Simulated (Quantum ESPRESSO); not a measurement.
# CsI (Pm-3m): functionals and potentials for phonons, part 2 of 2

How much do the vibrations of CsI (Pm-3m) move from one level of theory to another?

Quantum ESPRESSO 7.5; DFT LDA, scalar-relativistic, plane waves, PseudoDojo norm-conserving pseudopotentials.

So far. Step 11 (Zone-centre analysis, PBE, PseudoDojo NC): With PBE and PseudoDojo NC the highest optical mode lies at 46 cm⁻¹, -31.8 % from the first level, in a cell 19.1 % larger. Step 13 (The LO-TO splitting (0 0 1)): The field moves one mode, from 46 to 79 cm⁻¹; the others stay.

**16. Zone-centre response, PBEsol, PseudoDojo NC**

It starts from a fresh copy of the ground state of step 15.

File ph.in:

```
phonons
&inputph
   prefix = 'x'
   outdir = './tmp'
   fildyn = 'g.dyn'
   tr2_ph = 1.0d-18
   epsil = .true.
/
0.000000000000 0.000000000000 0.000000000000
```

Started as:

```console
$ OMP_NUM_THREADS=1 mpirun -n 4 ph.x -nk 4 -in ph.in > ph.out
```

Run time: 73 s. Hardware: 4 MPI ranks of Intel Xeon at 2.70GHz, shared host; 4.8 min of CPU time.

This step gave:

| Property | Result |
| --- | --- |
| miss of the charge sum rule | 0.05955 e |
| largest acoustic frequency at the zone centre before the sum rule | -1.74 cm⁻¹ |
| highest optical zone-centre mode (no LO-TO term) | 57.81 cm⁻¹ |
| lowest optical zone-centre mode | 57.81 cm⁻¹ |
| mean high-frequency dielectric constant | 3.590 |
| largest Born charge in size (third of the trace) | 1.384 e |

Born charge (rows field, columns displacement), before the sum rule (e), principal values of the symmetric part by kind of site:

| atom | atoms with these values | low | middle | high | mean |
| --- | --- | --- | --- | --- | --- |
| Cs1 | 1 | 1.32 | 1.32 | 1.32 | 1.32 |
| I2 | 1 | -1.38 | -1.38 | -1.38 | -1.38 |

In full for Cs1:

```
1.32 0.00 0.00
0.00 1.32 0.00
0.00 0.00 1.32
```

The acoustic modes at Γ come out as far as 1.7 cm⁻¹ from zero, where they should vanish, a small numerical error; the Born charges miss their sum rule by 0.060 e, too much: mesh or cutoff is short for the field response.

**17. Zone-centre analysis, PBEsol, PseudoDojo NC**

File dynmat.in:

```
&input
   fildyn = 'g.dyn'
   asr = 'simple'
   fileig = 'dynmat.eig'
   lperm = .true.
/
```

Started as:

```console
$ dynmat.x -in dynmat.in > dynmat.out
```

Wall time 0.7 s (1 thread).

This step gave:

```yaml
highest_optical_zone_centre_mode_no_lo_to_term: 57.83 cm⁻¹
lowest_optical_zone_centre_mode: 57.83 cm⁻¹
mean_static_dielectric_constant: 8.124
```

Unit eigenvectors of the mass-weighted matrix after the sum rule; no LO-TO term. Modes at Γ, with each element's share of the kinetic energy:

| mode | frequency (cm⁻¹) | symmetry | Cs % | I % |
| --- | --- | --- | --- | --- |
| 1 | 0.0 | acoustic | 51 | 49 |
| 2 | 0.0 | acoustic | 51 | 49 |
| 3 | 0.0 | acoustic | 51 | 49 |
| 4 | 57.8 | T1u | 49 | 51 |
| 5 | 57.8 | T1u | 49 | 51 |
| 6 | 57.8 | T1u | 49 | 51 |

With PBEsol and PseudoDojo NC the highest optical mode lies at 58 cm⁻¹, -14.7 % from the first level, in a cell 7.4 % larger.

**18. A frozen mode, PBEsol, PseudoDojo NC**

File frozen.in:

```
&control
   calculation = 'scf'
   prefix = 'x'
   outdir = './tmp'
   pseudo_dir = './pseudo'
   tprnfor = .true.
/
&system
   ibrav = 0
   nat = 2
   ntyp = 2
   ecutwfc = 70.0
   occupations = 'fixed'
   nbnd = 10
/
&electrons
   conv_thr = 1.0d-11
   mixing_beta = 0.7
   electron_maxstep = 100
/
ATOMIC_SPECIES
 Cs    132.9055  Cs.upf
 I     126.9045  I.upf
CELL_PARAMETERS angstrom
     4.507931366    0.000000000    0.000000000
     0.000000000    4.507931366    0.000000000
     0.000000000    0.000000000    4.507931366
ATOMIC_POSITIONS crystal
 Cs    -0.003177375   0.000000000   0.000000000
 I      0.503327469   0.500000000   0.500000000
K_POINTS automatic
 4 4 4 0 0 0
```

Started as:

```console
$ OMP_NUM_THREADS=1 mpirun -n 4 pw.x -nk 4 -in frozen.in > frozen.out
```

Wall time 8.3 s (4 MPI ranks).

Read from the output:

```yaml
frequency_from_the_forces: 57.8 cm⁻¹
frequency_from_linear_response: 57.8 cm⁻¹
```

The forces give 57.8 cm⁻¹ against 57.8 cm⁻¹ from linear response after the sum rule.

**19. The LO-TO splitting (0 0 1)**

File dynmat.in:

```
&input
   fildyn = 'g.dyn'
   asr = 'simple'
   fileig = 'dynmat.eig'
   q(1) = 0.0
   q(2) = 0.0
   q(3) = 1.0
/
```

Started as:

```console
$ dynmat.x -in dynmat.in > dynmat.out
```

Run time: 0.66 s. Hardware: 1 thread.

Numbers from this step:

* highest mode moved by the LO-TO term: 87 cm⁻¹

Zone-centre frequencies as printed; negative means imaginary. Modes:

| mode | frequency (cm⁻¹) |
| --- | --- |
| 1 | 0 |
| 2 | 0 |
| 3 | 0 |
| 4 | 57.83 |
| 5 | 57.83 |
| 6 | 87 |

The field moves one mode, from 58 to 87 cm⁻¹; the others stay.

**20. All levels side by side**

Simple sum rule. Levels:

| functional | potentials | ecutwfc (Ry) | k mesh | volume (Å³/atom) | pressure (GPa) | gap (eV) | optical mode 1 (cm⁻¹) | optical mode 2 (cm⁻¹) | optical mode 3 (cm⁻¹) | mean ε∞ | CPU time (s) |
| --- | --- | --- | --- | --- | --- | --- | --- | --- | --- | --- | --- |
| LDA | PseudoDojo norm-conserving | 70 | 4x4x4 | 42.67 | 0 | 3.802 | 67.8 | 67.8 | 67.8 | 3.826 | 245.2 |
| PBE | PseudoDojo norm-conserving | 70 | 4x4x4 | 50.8 | 0 | 3.679 | 46.25 | 46.25 | 46.25 | 3.265 | 362.5 |
| PBEsol | PseudoDojo norm-conserving | 70 | 4x4x4 | 45.8 | 0 | 3.837 | 57.83 | 57.83 | 57.83 | 3.59 | 315.8 |

**21. What came out**

```json
{
 "space group after relaxation": "Pm-3m",
 "volume per atom": "42.7 Å³",
 "gap on the k-mesh": "3.80 eV",
 "highest optical zone-centre mode (no LO-TO term)": "67.8 cm⁻¹",
 "highest mode moved by the LO-TO term (probably not converged in the k mesh)": "94.2 cm⁻¹",
 "mean high-frequency dielectric constant (probably not converged in the k mesh)": "3.83",
 "largest Born charge in size (third of the trace) (probably not converged in the k mesh)": "1.40 e",
 "mean static dielectric constant (probably not converged in the k mesh)": "7.39",
 "imaginary optical modes at the zone centre, first level (no q mesh in this session)": "none",
 "highest listed optical mode, LDA with PseudoDojo NC": "67.8 cm⁻¹",
 "highest listed optical mode, PBE with PseudoDojo NC": "46.25 cm⁻¹",
 "highest listed optical mode, PBEsol with PseudoDojo NC": "57.83 cm⁻¹"
}
```

In words: Counted from their means, the levels span 17.5 % in volume and 37.6 % in the highest listed mode. Levels with a larger cell give a softer mode. ε∞ runs from 3.265 to 3.826 over the levels. At the LDA level the optical modes of CsI (Pm-3m) at the zone centre (no LO-TO term) lie at 68 cm⁻¹. Along the directions run, the highest mode that the macroscopic field moves lies at 94 cm⁻¹. Lattice motion raises the mean dielectric constant from 3.826 to 7.391. The Born charges miss their sum rule by 0.075 e, a sign that the k mesh or the cutoff is short for the field response. ε∞, the Born charges and what follows from them are probably not converged in the k mesh. The Lyddane-Sachs-Teller relation holds: (ωLO/ωTO)² is 1.93 and ε₀/ε∞ is 1.93. These are harmonic frequencies at zero temperature: anharmonic shifts and linewidths and thermal expansion are left out. Spin-orbit coupling is left out, which can matter for the heavy elements here.

[Host names and launcher messages were left out of these logs when they were recorded.]

[Logs are printed without paths, hosts, clocks, repeated set-up lines and the standing remarks that a program may print on its own settings, such as how far it seeks lower states.]

[Hosts, paths, dates, database ids (printed as entryN), source tags and the programs' standing remarks are cut or masked in the printed files.]
